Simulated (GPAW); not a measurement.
## InP: optical spectrum from first principles

Wanted: where InP starts to absorb, how strongly, and its refractive index. The cell comes from an older database entry, whose edges can differ from later determinations, mostly by under a per cent.

Calculated with GPAW 26.7.0; DFT, PBE, plane-wave PAW (GPAW data sets), scalar-relativistic, RPA, optical limit.

The database entry behind the starting cell differs from later determinations by our own check (0.1 to 0.3 % short, probably kX units), so it need not match the best structure at ambient conditions.

## (1) Starting point

The structure is cubic, space group F-43m (No. 216). The conventional cell has a = 5.861 Å, b = 5.861 Å, c = 5.861 Å, α = 90.00°, β = 90.00°, γ = 90.00°. In has 4 P at 2.54 Å nearest. Nearest to P lie 4 In at 2.54 Å. Farther neighbours are not listed.

Structure file:

```xyz
2
Lattice="0.0000 2.9305 2.9305 2.9305 0.0000 2.9305 2.9305 2.9305 0.0000" Properties=species:S:1:pos:R:3 pbc="T T T"
In    0.0000    0.0000    0.0000
P     4.3957    4.3957    4.3957
```

## (2) Dielectric function, RPA

Local fields let the induced charge screen the field inside the cell, which as a rule lowers ε, most along directions where the density is uneven.

The input, df.py:

```python
from gpaw.response.df import DielectricFunction

df = DielectricFunction('full.gpw', frequencies={'type': 'nonlinear', 'domega0': 0.03, 'omega2': 8},
                        ecut=50,
                        eta=0.15,
                        nbands=34,
                        txt='df.txt')
for direction in ['x', 'z']:
    df.get_dielectric_function(xc='RPA', direction=direction, filename=f'df_{direction}.csv')
```

On the command line:

```console
> OMP_NUM_THREADS=1 python df.py
```

The program printed:

```text
Using integrator: PointIntegrator
NonLinearFrequencyDescriptor(from 0.000 to 48.709 eV, 462 points)
Nonperiodic BCs:  [False False False]
Using integrator: PointIntegrator
NonLinearFrequencyDescriptor(from 0.000 to 48.709 eV, 462 points)
Nonperiodic BCs:  [False False False]

Calculating chi0 body with:
    Ground state adapter containing:
    Number of spins: 1
    Number of kpoints: 1000
    Number of irreducible kpoints: 47
    Number of completely occupied states: 9
    Number of partially occupied states: 9

    Linear response parametrization:
    q_c: [0.0, 0.0, 0.0]
    Number of frequency points: 462
    Planewave cutoff: 50.0
    Number of bands: 34
    Number of planewaves: 51
    Broadening (eta): 0.15

Integrating chi0 body.

Symmetries of q_c:
    Direct symmetries (Uq -> q): 24
    Indirect symmetries (TUq -> q): 24
In total 48 allowed symmetries.

47 groups of equivalent kpoints. 95.3% reduction.

Integral kind: spectral function

Calculating chi0 optical extensions with:
    Ground state adapter containing:
    Number of spins: 1
    Number of kpoints: 1000
    Number of irreducible kpoints: 47
    Number of completely occupied states: 9
    Number of partially occupied states: 9

    Linear response parametrization:
    Number of frequency points: 462
    Planewave cutoff: 50.0
    Number of bands: 34
    Number of planewaves: 51
    Broadening (eta): 0.15
Integrating chi0 head and wings.

Symmetries of q_c:
    Direct symmetries (Uq -> q): 24
    Indirect symmetries (TUq -> q): 24
In total 48 allowed symmetries.

47 groups of equivalent kpoints. 95.3% reduction.

Integral kind: spectral function wings
```

It took 8.1 s on 1 thread of Arm Neoverse V2, shared host; peak memory 0.27 GiB.

Numbers from this step:

```
electronic dielectric constant ε∞, mean over x, y and z (by symmetry where fewer were run) : 11.86
main peak of Im epsilon, first axis                                                        : 4.244 eV
```

The Im ε, E ∥ x or z has structure finer than the step of the table below, so its rows give means over 0.5 eV, whole bins alone (the curve runs from 0 to 14.0 eV). Peaks (eV: height): 0.72: 4.70, 4.24: 20.2, 5.08: 14.1.

Values under the direct gap are tails of Lorentzian lines. Im ε, E ∥ x or z against photon energy; means over each step:

| photon energy (eV) | Im ε, E ∥ x or z |
| --- | --- |
| 0.5 | 2.15 |
| 1.0 | 1.90 |
| 1.5 | 2.98 |
| 2.0 | 4.38 |
| 2.5 | 8.04 |
| 3.0 | 8.45 |
| 3.5 | 8.45 |
| 4.0 | 13.8 |
| 4.5 | 12.5 |
| 5.0 | 12.1 |
| 5.5 | 8.09 |
| 6.0 | 6.26 |
| 6.5 | 5.37 |
| 7.0 | 4.05 |
| 7.5 | 3.23 |
| 8.0 | 2.55 |
| 8.5 | 2.10 |
| 9.0 | 1.83 |
| 9.5 | 1.59 |
| 10.0 | 1.27 |
| 10.5 | 1.11 |
| 11.0 | 0.891 |
| 11.5 | 0.746 |
| 12.0 | 0.588 |
| 12.5 | 0.570 |
| 13.0 | 0.524 |
| 13.5 | 0.481 |

Re ε, E ∥ x or z against photon energy:

| photon energy (eV) | Re ε, E ∥ x or z |
| --- | --- |
| 0.0 | 11.9 |
| 0.5 | 13.0 |
| 1.0 | 9.67 |
| 1.5 | 12.8 |
| 2.0 | 13.3 |
| 2.5 | 8.98 |
| 3.0 | 9.88 |
| 3.5 | 7.36 |
| 4.0 | 11.1 |
| 4.5 | -2.71 |
| 5.0 | 1.19 |
| 5.5 | -2.42 |
| 6.0 | -3.16 |
| 6.5 | -2.71 |
| 7.0 | -3.14 |
| 7.5 | -2.44 |
| 8.0 | -2.22 |
| 8.5 | -1.91 |
| 9.0 | -1.37 |
| 9.5 | -1.41 |
| 10.0 | -1.02 |
| 10.5 | -1.16 |
| 11.0 | -0.896 |
| 11.5 | -0.712 |
| 12.0 | -0.504 |
| 12.5 | -0.322 |
| 13.0 | -0.265 |
| 13.5 | -0.135 |

The reflectivity at normal incidence, E ∥ x or z has structure finer than the step of the table below, so its rows give means over 0.25 eV, whole bins alone (the curve runs from 0 to 14.0 eV). Peaks (eV: height): 4.380: 53.9, 5.221: 54.2, 5.867: 51.1, 7.041: 51.2, 7.907: 50.1, 9.752: 49.6, 10.591: 47.9.

The reflectivity at normal incidence, E ∥ x or z by photon energy; means over each step:

| photon energy (eV) | reflectivity at normal incidence, E ∥ x or z (%) |
| --- | --- |
| 0.25 | 30.7 |
| 0.50 | 32.2 |
| 0.75 | 29.6 |
| 1.00 | 26.8 |
| 1.25 | 29.5 |
| 1.50 | 32.3 |
| 1.75 | 30.2 |
| 2.00 | 33.4 |
| 2.25 | 36.7 |
| 2.50 | 34.3 |
| 2.75 | 32.8 |
| 3.00 | 35.0 |
| 3.25 | 35.5 |
| 3.50 | 33.0 |
| 3.75 | 34.5 |
| 4.00 | 42.0 |
| 4.25 | 50.9 |
| 4.50 | 48.1 |
| 4.75 | 38.0 |
| 5.00 | 45.8 |
| 5.25 | 53.3 |
| 5.50 | 46.7 |
| 5.75 | 48.3 |
| 6.00 | 48.8 |
| 6.25 | 44.9 |
| 6.50 | 46.4 |
| 6.75 | 48.1 |
| 7.00 | 50.1 |
| 7.25 | 47.7 |
| 7.50 | 47.6 |
| 7.75 | 47.4 |
| 8.00 | 48.9 |
| 8.25 | 46.0 |
| 8.50 | 47.4 |
| 8.75 | 45.3 |
| 9.00 | 42.6 |
| 9.25 | 43.4 |
| 9.50 | 44.6 |
| 9.75 | 48.0 |
| 10.00 | 41.2 |
| 10.25 | 41.6 |
| 10.50 | 46.5 |
| 10.75 | 44.0 |
| 11.00 | 44.6 |
| 11.25 | 42.8 |
| 11.50 | 43.2 |
| 11.75 | 42.8 |
| 12.00 | 41.9 |
| 12.25 | 36.3 |
| 12.50 | 33.8 |
| 12.75 | 31.1 |
| 13.00 | 32.5 |
| 13.25 | 29.3 |
| 13.50 | 27.0 |
| 13.75 | 27.6 |

Values under the direct gap are tails of Lorentzian lines. The Im ε, E ∥ x or z by photon energy; read off at these points:

| photon energy (eV) | without local fields | with local fields |
| --- | --- | --- |
| 0.000 | 0 | 0 |
| 0.250 | 0.409 | 0.403 |
| 0.500 | 1.66 | 1.65 |
| 0.716 | 4.69 | 4.70 |
| 0.750 | 4.43 | 4.44 |
| 1.000 | 1.42 | 1.40 |
| 1.250 | 1.28 | 1.22 |
| 1.500 | 3.23 | 3.09 |
| 1.626 | 4.85 | 4.70 |
| 1.750 | 3.56 | 3.44 |
| 2.000 | 3.63 | 3.35 |
| 2.250 | 8.94 | 8.34 |
| 2.432 | 9.69 | 9.13 |
| 2.500 | 9.06 | 8.57 |
| 2.750 | 7.93 | 7.26 |
| 3.000 | 9.75 | 8.80 |
| 3.250 | 10.6 | 9.55 |
| 3.500 | 8.93 | 7.94 |
| 3.750 | 9.73 | 8.01 |
| 4.000 | 17.9 | 13.4 |
| 4.200 | 24.7 | 19.7 |
| 4.250 | 24.1 | 20.2 |
| 4.500 | 12.0 | 10.6 |
| 4.750 | 12.2 | 9.34 |
| 5.000 | 17.1 | 13.6 |
| 5.077 | 16.3 | 14.1 |
| 5.250 | 10.9 | 10.4 |
| 5.500 | 9.26 | 7.38 |
| 5.750 | 9.38 | 8.07 |
| 6.000 | 6.67 | 5.92 |
| 6.250 | 6.49 | 5.55 |
| 6.500 | 5.80 | 5.42 |
| 6.750 | 4.78 | 4.72 |
| 7.000 | 3.92 | 4.06 |
| 7.250 | 3.65 | 3.53 |
| 7.500 | 3.18 | 3.08 |
| 7.750 | 3.00 | 3.07 |
| 8.000 | 2.37 | 2.42 |
| 8.250 | 2.35 | 2.35 |
| 8.500 | 1.91 | 2.02 |
| 8.750 | 1.83 | 1.94 |
| 9.000 | 1.84 | 1.78 |
| 9.250 | 1.64 | 1.79 |
| 9.500 | 1.45 | 1.65 |
| 9.750 | 1.07 | 1.23 |
| 10.000 | 1.26 | 1.29 |
| 10.250 | 1.13 | 1.33 |
| 10.500 | 0.845 | 1.09 |
| 10.750 | 0.826 | 0.956 |
| 11.000 | 0.726 | 0.894 |
| 11.250 | 0.716 | 0.809 |
| 11.500 | 0.615 | 0.747 |
| 11.750 | 0.576 | 0.663 |
| 12.000 | 0.511 | 0.567 |
| 12.250 | 0.550 | 0.569 |
| 12.500 | 0.519 | 0.565 |
| 12.750 | 0.497 | 0.582 |
| 13.000 | 0.405 | 0.516 |
| 13.250 | 0.367 | 0.470 |
| 13.500 | 0.330 | 0.508 |
| 13.750 | 0.289 | 0.435 |

The refractive index n and extinction k by photon energy:

| photon energy (eV) | n | k |
| --- | --- | --- |
| 0.0 | 3.44 | 0 |
| 0.5 | 3.61 | 0.228 |
| 1.0 | 3.12 | 0.224 |
| 1.5 | 3.61 | 0.428 |
| 2.0 | 3.68 | 0.456 |
| 2.5 | 3.27 | 1.31 |
| 3.0 | 3.40 | 1.29 |
| 3.5 | 3.01 | 1.32 |
| 4.0 | 3.78 | 1.78 |
| 4.5 | 2.03 | 2.61 |
| 5.0 | 2.73 | 2.50 |
| 5.5 | 1.64 | 2.26 |
| 6.0 | 1.33 | 2.22 |
| 6.5 | 1.29 | 2.09 |
| 7.0 | 0.998 | 2.03 |
| 7.5 | 0.864 | 1.78 |
| 8.0 | 0.729 | 1.66 |
| 8.5 | 0.660 | 1.53 |
| 9.0 | 0.663 | 1.34 |
| 9.5 | 0.618 | 1.34 |
| 10.0 | 0.560 | 1.15 |
| 10.5 | 0.463 | 1.17 |
| 11.0 | 0.430 | 1.04 |
| 11.5 | 0.400 | 0.934 |
| 12.0 | 0.357 | 0.795 |
| 12.5 | 0.405 | 0.697 |
| 13.0 | 0.397 | 0.650 |
| 13.5 | 0.441 | 0.575 |

From ε follow the optical constants at some laser and lamp lines:

| wavelength (nm) | n | k | R (%) | 1/α |
| --- | --- | --- | --- | --- |
| 1550 | 3.09 | 0.586 | 27.6 | 211 nm |
| 800 | 3.60 | 0.543 | 32.9 | 117 nm |
| 532 | 3.61 | 1.186 | 36.3 | 36 nm |
| 450 | 3.29 | 1.104 | 32.9 | 32 nm |
| 405 | 3.35 | 1.360 | 35.5 | 24 nm |
| 308 | 3.80 | 1.859 | 42.6 | 13 nm |
| 248 | 2.73 | 2.498 | 45.8 | 7.9 nm |

Below the direct gap, k and the depth come from the tails of the Lorentzian lines, not from transitions.

Rows near the edge hang on the gap, which this functional as a rule makes too small, and phonon-assisted absorption is left out.

## (3) Outcome

```
electronic dielectric constant ε∞, mean over x, y and z (by symmetry where fewer were run) (RPA) : 11.9
main peak of Im epsilon, first axis                                                              : 4.24 eV
```

In words: At this level (PBE, RPA) InP has ε∞ = 11.9 and n = 3.09 at 1550 nm, and Im ε peaks at 4.2 eV. Local fields change the static value along x from 12.93 to 11.86 (-8 %). Distinct maxima of Im ε, read by a parabola through the highest points, lie at 2.43 eV (9.1), 3.30 eV (9.8), 4.24 eV (20) and 5.06 eV (14). Excitons and phonon-assisted transitions are missing; PBE gaps are as a rule too small, which pulls the onset down and ε∞ up. Spin-orbit coupling is left out although heavy atoms are present. The sum runs over mesh points, so small or evenly spaced maxima can still be ripples of the mesh.

[Machine, clock and banner lines and Python warnings are left out of the logs.]

[Logs are printed without paths, hosts, clocks, repeated set-up lines and the standing remarks that a program may print on its own settings, such as how far it seeks lower states.]

[Hosts, paths, dates, database ids (printed as entryN), source tags and the programs' standing remarks are cut or masked in the printed files.]
